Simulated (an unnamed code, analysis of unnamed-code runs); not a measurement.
# V_Na in NaF (Fm-3m), charge 0, part 2 of 2

Wanted: the geometry of V_Na at charge 0 in NaF (Fm-3m), and the states that it brings. We take a cell of 54 host atoms with 1 Na taken out.

unnamed code; plane-wave PAW DFT, PBEsol; relaxation and single points of a defect supercell.

So far: The starting structure; Relaxing the atoms, PBEsol.

## 3. Levels and charges at this geometry

Level of this step: plane-wave PAW DFT, PBEsol; single point of a neutral defect supercell on the structure relaxed with PBEsol; PAW set soft_1 (unnamed code).

This run also reports how far each state near the gap is spread, and the spin density at the nuclei.

Contents of q0_M1.point/input.yaml:

```yaml
crystal:
  checkpoint: "../q0_M1.relax_smeared.run"
  host: checkpoint
basis:
  ecutwfc: 420
  xc_grid: 2
hamiltonian:
  xc: pbesol
  pseudopotentials: { kind: paw, paw: { folder: soft_1 }, xc_functional: pbe }
kpoints:
  mp_grid: { grid: [1, 1, 1] }
magnetization:
  spin_polarized: true
  initial_magnetization: 1
  spin_locking: { lock_magnetization: hard }
scf:
  occupations: { method: fermi_dirac, width: 0.01 }
  max_iter: 60
output:
  forces: true
  eigenvalues: true
  charged_corrections:
    epsilon: 1.89
    static_epsilon: 5.29
    defect_position: [0.666667, 0.666667, 0.333333]
  eigenstates: { localisation: true }
  populations: true
  efg: {}
  band_densities: [{ bands: [v1, v1] }, { bands: [c1, c1] }]
  write_density: true
  write_potential: true
  volumetric_format: npy
  elf: true
checkpoint:
  read: "../q0_M1.relax_smeared.run"
  write: "../q0_M1.point.run"
  compress: false
  write_wavefunctions: false
  write_every: 100000
```

Run with:

```sh
$ dft run input.yaml --threads 4 --pin off --max-ram 7536MiB --backend cpu --events-out ev --progress --plain --runs-dir out
```

Numbers of over 12 decimals in the logs are rounded to 6 here.

What it wrote:

```text
[...]
crystal.checkpoint: the structure is that of <dir>, a `relax` run, at its step 4: its result, under pbesol at a charge of 0 e; 53 atoms read, 0 with a starting moment; crystal.structure_sha256 for this input is
[...]
Crystal: 53 atoms, lattice volume = 669.009 Å³
Basis set: ecut = 420 eV, 13107 PW (Γ), exchange–correlation on 144×144×144 points (8 copies of the dense FFT grid, shifted against one another)
Bands: 265, of which v1, the nominal top of the filled ones, is band 212 counted from 1 (211 counted from 0)
Symmetry: 1 space group operations
[...]
k-points: 1
[...]
Stability of the state it starts from, as read at its close in the collinear treatment: not read negative (Ritz values of 1 − χ₀K, real part plus size of imaginary part, from 0.97 to 1.1, by its mixing steps under no symmetry); [...]
Starting moments: Σ|m| = 1 μB on 53 of 53 sites; this step starts from the density that it was given
[...]
SCF iter   1: F=—  HF=-60048.839645 eV  |F-HF|=—  |Δ(HF+E_count)|=         —  Δρ=2.77e-6 (↑7.77e-7 ↓2.77e-6)  dr2=5.10e-8  dr2_m=1.14e-8  M=1.000 μB ∫|m|=1.054 μB  β_m=0.30  ethr=3.81e-11  ⟨swp⟩=3.0  Hψ=1252  notcnv=0
[...]
SCF iter   3: F=-60048.839645 eV  HF=-60048.839645 eV  |F-HF|=4.47e-8  |Δ(HF+E_count)|=   2.93e-8  Δρ=2.78e-6 (↑5.83e-7 ↓2.78e-6)  dr2=6.00e-8  dr2_m=1.18e-8  M=1.000 μB ∫|m|=1.054 μB  ethr=1.21e-11  ⟨swp⟩=5.0  Hψ=2465  notcnv=0
SCF 1 converged in 3 iterations: F = -60048.839645 eV  dr2 = 6.00e-8
[...]
SCF converged after 3 iterations
[...]
Magnetization: 1.0000 μB (212.0000 up, 211.0000 down)
Absolute magnetization: 1.0538 μB (∫|ρ↑−ρ↓|, with the PAW one-centre terms)
[...]
Per-site moments (μB) at R_I (Å): [(7.593141579297769e-5, 0.907894), (0.027338, 0.954584), (-0.000117564, 0.953752), [... 50 left out ...]
Free energy (F): -60048.839645 eV
[...]
Internal energy: -60048.816542 eV  (E = F + TS)
E sigma→0 (E₀):  -60048.828093 eV
Entropy (-TS):   -0.023103 eV (-0.436 meV/atom)
Fermi energy:    0.643599 (↑ 3.730854, ↓ 0.643599) eV
[...]
--- Forces (eV/Å), atoms counted from 1 ---
  atom   1  Na     0.00005903     0.00124110    -0.00099507
  atom   2  F     -0.00025447    -0.00039907     0.00031123
  [... 25 atoms left out ...]
  atom  28  F     -0.00051214     0.00056552     0.00046759
  [... 3 atoms left out ...]
  atom  32  F      0.00010297     0.00035993     0.00038410
  atom  33  Na     0.00032070     0.00000109     0.00074712
  atom  34  F     -0.00085237     0.00028634     0.00034022
  atom  35  Na    -0.00080210    -0.00014035    -0.00058428
  [... 8 atoms left out ...]
  atom  44  F      0.00005462    -0.00051022    -0.00055600
  atom  45  Na     0.00078257     0.00038143     0.00046280
  atom  46  F      0.00078505    -0.00084790    -0.00071449
  atom  47  Na     0.00022880    -0.00042115     0.00166025
  [... 2 atoms left out ...]
  atom  50  F     -0.00016766    -0.00068728    -0.00032086
  [... 3 atoms left out ...]
  max |Σ_I F_I| component: 7.99e-5 eV/Å
--- PAW observables at the nuclei: V_zz in 10²¹ V/m², potentials from the cell's mean, atoms counted from 1 ---
  [... 54 lines on atoms farther from the defect left out ...]
  atom  28  F  V_zz =    +0.741391   η = 0.0086   by run symmetry: allowed
            electrostatic potential = -734.638644 V   contact ρ = 3115.858563 e/Å³   contact ρ_s (e/Å³): all electrons +0.013402, valence +0.163572
  [... 6 lines on atoms farther from the defect left out ...]
  atom  32  F  V_zz =    +0.743442   η = 0.0104   by run symmetry: allowed
[...]
atom  33  Na V_zz =    -0.174018   η = 0.0944   by run symmetry: allowed
[...]
atom  34  F  V_zz =    +0.724344   η = 0.0159   by run symmetry: allowed
[...]
atom  35  Na V_zz =    -0.174871   η = 0.0918   by run symmetry: allowed
[...]
atom  44  F  V_zz =    +0.737831   η = 0.0150   by run symmetry: allowed
[...]
atom  45  Na V_zz =    -0.173465   η = 0.1007   by run symmetry: allowed
[...]
atom  46  F  V_zz =    +0.758951   η = 0.0066   by run symmetry: allowed
[...]
atom  47  Na V_zz =    -0.173403   η = 0.1049   by run symmetry: allowed
[...]
atom  50  F  V_zz =    +0.749374   η = 0.0084   by run symmetry: allowed
[...]
--- Band table (eV) ---
[...]
--- Löwdin populations: 53 sites ---
  site symbol       q [e]    m [muB]
     0     Na      8.2131    -0.0010
     1      F      7.7222     0.0284
  [... 25 atoms left out ...]
    27      F      7.6837     0.0922
  [... 3 atoms left out ...]
    31      F      7.6837     0.0922
    32     Na      8.2070    -0.0011
    33      F      7.6840     0.0918
    34     Na      8.2070    -0.0011
  [... 8 atoms left out ...]
    43      F      7.6837     0.0921
    44     Na      8.2070    -0.0011
    45      F      7.6834     0.0926
    46     Na      8.2070    -0.0011
  [... 2 atoms left out ...]
    49      F      7.6835     0.0924
  [... 3 atoms left out ...]
  spilling = 0.002789 (of n_electrons = 423.000000)
--- Band densities, each state counted as filled ---
  window                                       electrons  max residual (eV)  cut levels
  bands: [v1, v1]                    1.000000 + 1.000000             9.0e-9           2
  bands: [c1, c1]                    1.000000 + 1.000000             3.0e-6           0
```

Run time: 17 s. Hardware: 4 threads of Arm Neoverse V1, shared host; peak memory 1.2 GiB.

The column dr2 measures how far the density is from self-consistency, as an energy; F and HF (Harris–Foulkes) agree once it is small.

From eigenstates.tsv, first k-point; energies on the run's zero. The participation number counts the atoms that a state is spread over, of 53; bands count from 0.

```tsv
spin	band	energy (eV)	occupation	participation	largest share on	share
down	206	0.452	1.00	14.4	F46	0.13
down	207	0.618	0.93	6.9	F34	0.25
down	208	0.618	0.93	6.9	F32	0.21
down	209	0.634	0.72	18.3	F50	0.10
down	210	0.634	0.71	17.4	F44	0.12
down	211	0.634	0.71	18.6	F46	0.09
down	212	6.909	0.00	52.8	Na3	0.02
down	213	9.743	0.00	28.8	F8	0.05
down	214	9.763	0.00	29.2	F6	0.09
down	215	9.768	0.00	39.6	F22	0.04
down	216	9.768	0.00	39.5	F2	0.04
up	206	0.369	1.00	17.2	F34	0.11
up	207	0.453	1.00	8.8	F32	0.19
up	208	0.453	1.00	8.8	F34	0.21
up	209	0.547	1.00	26.8	F32	0.05
up	210	0.547	1.00	26.8	F28	0.05
up	211	0.547	1.00	27.0	F34	0.06
up	212	6.904	0.00	52.8	Na3	0.02
up	213	9.738	0.00	28.8	F8	0.05
up	214	9.745	0.00	29.3	F6	0.09
up	215	9.760	0.00	39.9	F22	0.04
up	216	9.760	0.00	39.7	F2	0.04
```

Löwdin populations of the atoms near the centre, and their excess over far atoms of the same element, which can also hold differences between inequivalent host sites (the log counts sites from 0):

```tsv
atom	distance from the centre (Å)	electrons	excess
F28	2.46	7.684	-0.040
F34	2.46	7.684	-0.040
F46	2.46	7.683	-0.040
F32	2.46	7.684	-0.040
F44	2.46	7.684	-0.040
F50	2.47	7.684	-0.040
Na35	3.22	8.207	-0.006
Na47	3.22	8.207	-0.006
```

The largest moments in the atoms' spheres: F46 0.09, F50 0.09, F32 0.09, F28 0.09, F44 0.09, F34 0.09 μB.

Contact couplings A = (2/3) μ0 ge μB gN μN ρs / (2S h), for each element's most abundant magnetic isotope:

```tsv
atom	isotope	distance from the centre (Å)	contact spin density (e/Å³)	A (MHz)
F32	19F	2.46	0.0134	8.4
F28	19F	2.46	0.0134	8.4
F44	19F	2.46	0.0134	8.4
F46	19F	2.46	0.0134	8.3
F50	19F	2.47	0.0134	8.3
F34	19F	2.46	0.0133	8.3
F10	19F	5.17	0.00393	2.5
F2	19F	5.17	0.00393	2.5
F12	19F	5.17	0.00393	2.5
F14	19F	5.17	0.00393	2.4
```

Spin density in the ac plane at fractional y = 0.667, through the centre, with atoms of Na within 0.45 Å of it.

Values in units of 1e-4 e/Å³, 13 rows by 16 columns, each cell a mean:
```
-0.1 -0.2 -0.5 -0.7 -0.4 -0.3 -0.2 -0.5 -0.7 -0.4 -0.2 -0.2 -0.5 -1.1 -0.9 -0.4
-0.6 -0.4 -0.6 -0.6 -0.6 -0.6 -0.4 -0.6 -0.6 -0.6 -0.7 -0.5 -0.5 -0.6 -0.3 -0.6
-0.7 -0.5 -0.8 -0.6 -0.4 -0.7 -0.5 -0.4 -0.6 -0.5 -0.6 -0.7 -0.6 -0.8 -0.5 -0.5
-0.3 -0.5 -0.6 -0.4 -0.1 -0.2 -0.5 -1.0 -0.9 -0.3 -0.2 -0.3 -0.5 -0.7 -0.4 -0.2
-0.5 -0.2 -0.7 -0.7 -0.3 -1.0 -0.5 -1.1 -1.3 -0.7 -0.9 -0.5 -0.5 -0.7 -0.5 -0.3
-0.4 -0.4 -0.5 -0.3 -0.8 -0.8 -0.7 -1.4 -0.2 -0.2 -1.2 -0.7 -0.9 -0.8 -0.3 -0.5
-0.8 -0.6 -0.8 -0.6 -0.9 -1.5 -0.7 -0.5 -1.0 -0.1 -1.1 -0.9 -0.4 -1.3 -0.9 -0.7
-0.4 -0.5 -0.6 -0.5 -0.3 -0.6 -0.8  0.1 -0.2 -0.6 -0.7 -0.5  0.3 -0.6 -0.8 -0.3
-0.5 -0.3 -0.7 -0.6 -0.2 -0.9 -0.6 -1.5 -1.1 -0.7 -0.7 -0.7 -0.8 -1.4 -1.2 -0.9
-0.4 -0.3 -0.5 -0.6 -0.4 -0.3 -0.4 -0.9 -0.3  0.0 -0.7 -0.7 -0.6 -0.1 -0.4 -0.8
-1.3 -0.6 -0.7 -0.6 -0.6 -0.8 -0.6 -1.3 -0.9 -0.2 -1.2 -0.6 -0.3 -1.0 -0.3 -1.1
-1.0 -0.6 -0.4 -0.5 -0.4 -0.5 -0.4 -0.4 -1.1 -0.8 -1.0 -1.0  0.2 -0.6 -1.3 -0.7
-0.5 -0.5 -0.7 -0.5 -0.2 -0.5 -0.3 -0.6 -0.7 -0.3 -0.9 -0.7 -1.0 -1.3 -0.7 -0.9
```
Columns run along a (9.8 Å), rows up along c (9.8 Å). Atoms in or near the plane, at fractional coordinates: Na at (0.00, 0.00), Na at (0.99, 0.33), Na at (0.00, 0.67), Na at (0.33, 0.00), Na at (0.34, 0.33), Na at (0.34, 0.66), Na at (0.67, 0.00), Na at (0.67, 0.66).

Valence density in the ac plane at fractional y = 0.667, through the centre, with atoms of Na within 0.45 Å of it. It is the smooth field of the valence electrons, not physical close to the nuclei.

Values in e/Å³, 13 rows by 16 columns, each cell a mean:
```
 6  1  0  0  1  7  3  0  0  0  3  5  0  0  0  2
 0  0  0  0  0  0  0  0  0  0  0  0  0  0  0  0
 0  0  0  0  0  0  0  0  0  0  0  0  0  0  0  0
 4  0  0  0  2  5  1  0  0  1  5  1  0  0  0  5
12  1  0  0  2 13  5  0  0  1 11  8  0  0  0  5
 1  0  0  0  0  0  1  0  0  0  0  1  0  0  0  0
 0  0  0  0  0  0  0  0  0  0  0  0  0  0  0  0
 1  0  0  0  1  2  0  0  0  0  0  0  0  0  0  2
11  1  0  0  3 15  4  0  0  0  0  0  0  0  0  9
 3  0  0  0  0  2  2  0  0  0  0  0  0  0  0  1
 0  0  0  0  0  0  0  0  0  0  0  0  0  0  0  0
 0  0  0  0  0  0  0  0  0  0  1  0  0  0  0  1
 8  0  0  0  4 11  2  0  0  1 12  5  0  0  0  9
```
Columns run along a (9.8 Å), rows up along c (9.8 Å). Atoms in or near the plane, at fractional coordinates: Na at (0.00, 0.00), Na at (0.99, 0.33), Na at (0.00, 0.67), Na at (0.33, 0.00), Na at (0.34, 0.33), Na at (0.34, 0.66), Na at (0.67, 0.00), Na at (0.67, 0.66).

ELF in the ac plane at fractional y = 0.667, through the centre, with atoms of Na within 0.45 Å of it. It is the smooth field of the valence electrons, not physical close to the nuclei.

Values, 13 rows by 16 columns, each cell a mean:
```
0.50 0.32 0.02 0.05 0.19 0.46 0.51 0.06 0.05 0.08 0.39 0.52 0.19 0.03 0.05 0.31
0.05 0.04 0.03 0.11 0.06 0.04 0.08 0.02 0.08 0.10 0.03 0.06 0.03 0.05 0.11 0.04
0.03 0.10 0.08 0.02 0.05 0.03 0.06 0.10 0.02 0.04 0.04 0.04 0.12 0.04 0.03 0.07
0.38 0.08 0.06 0.05 0.44 0.43 0.16 0.06 0.03 0.34 0.47 0.25 0.05 0.04 0.18 0.51
0.45 0.35 0.02 0.03 0.32 0.43 0.50 0.07 0.02 0.21 0.45 0.50 0.16 0.02 0.07 0.44
0.23 0.16 0.03 0.11 0.05 0.19 0.29 0.05 0.06 0.05 0.14 0.30 0.10 0.05 0.11 0.06
0.02 0.07 0.05 0.04 0.04 0.02 0.04 0.04 0.02 0.04 0.01 0.02 0.05 0.03 0.04 0.03
0.20 0.06 0.09 0.04 0.34 0.33 0.08 0.06 0.03 0.01 0.00 0.01 0.06 0.03 0.17 0.39
0.45 0.23 0.02 0.03 0.41 0.41 0.45 0.04 0.01 0.00 0.00 0.00 0.01 0.01 0.17 0.48
0.42 0.26 0.03 0.09 0.08 0.33 0.42 0.07 0.05 0.04 0.01 0.00 0.01 0.04 0.05 0.19
0.02 0.04 0.03 0.07 0.06 0.02 0.04 0.03 0.04 0.05 0.01 0.02 0.03 0.02 0.05 0.03
0.09 0.09 0.09 0.03 0.19 0.13 0.06 0.12 0.03 0.16 0.23 0.06 0.07 0.03 0.11 0.25
0.45 0.14 0.03 0.06 0.50 0.45 0.30 0.03 0.02 0.36 0.46 0.43 0.07 0.02 0.22 0.50
```
Columns run along a (9.8 Å), rows up along c (9.8 Å). Atoms in or near the plane, at fractional coordinates: Na at (0.00, 0.00), Na at (0.99, 0.33), Na at (0.00, 0.67), Na at (0.33, 0.00), Na at (0.34, 0.33), Na at (0.34, 0.66), Na at (0.67, 0.00), Na at (0.67, 0.66).

From the caveats of place-levels on the PBEsol run of this state at the zone centre alone, each cut to its opening words:

- charge 0 (1 μB): its only k-point is the zone centre, where a defect's energies can be off by tenths of an eV or more
- charge 0 (1 μB): its alignment with the host at atomic sites is doubtful: the cell is too small to show whether the defect's potential has decayed: take a larger one

## 4. Outcome

```json
{
  "charge": "0",
  "total moment": "1.00 μB, locked in the input",
  "energy gained in the first finished relaxation of this state as set up": "0.52 eV, from the randomly displaced start",
  "largest displacement from the ideal sites": "0.15 Å",
  "atoms nearest to the centre": "F 2.46, F 2.46, F 2.46, F 2.46, F 2.46, F 2.47 Å",
  "states at the filling edge": "filled in part",
  "largest moment in an atom's sphere": "0.09 μB on F46; 5 others come within a tenth of that"
}
```

What this shows: At charge 0 the cell relaxes by 0.52 eV from its start (a figure that depends in part on that start) in its first finished relaxation; after the last one (PBEsol) atoms stand up to 0.15 Å from the ideal sites. place-levels (PBEsol) holds charge 0 at 1 μB, and puts (0/−1) at 0.49 eV above the valence top, with a gap of 6.20 eV. The energy fell by 0.516 eV from the randomly displaced start; against the sites as typed, F34 ends farthest off, by 0.15 Å, once the mean shift is taken out. Under PBEsol at the zone centre alone, some levels at the filling edge are filled in part, under a smearing of 0.01 eV. What this leaves open: sampling at the zone centre alone can move energies of charged and open-shell states by tenths of an eV or more in cells of this size; PBEsol makes the gap too small and tends to spread out bound carriers.

[Logs are printed without paths, hosts, clocks, repeated set-up lines and the standing remarks that a program may print on its own settings, such as how far it seeks lower states.]

[Hosts, paths, dates, database ids (printed as entryN), source tags and the programs' standing remarks are cut or masked in the printed files.]

[A defect's name tells the site on which it was built; relaxed atoms can leave that site.]

[For some hosts the program warned that the k-mesh of the response run may be too coarse for force constants and the static dielectric constant; such warnings are not shown here.]
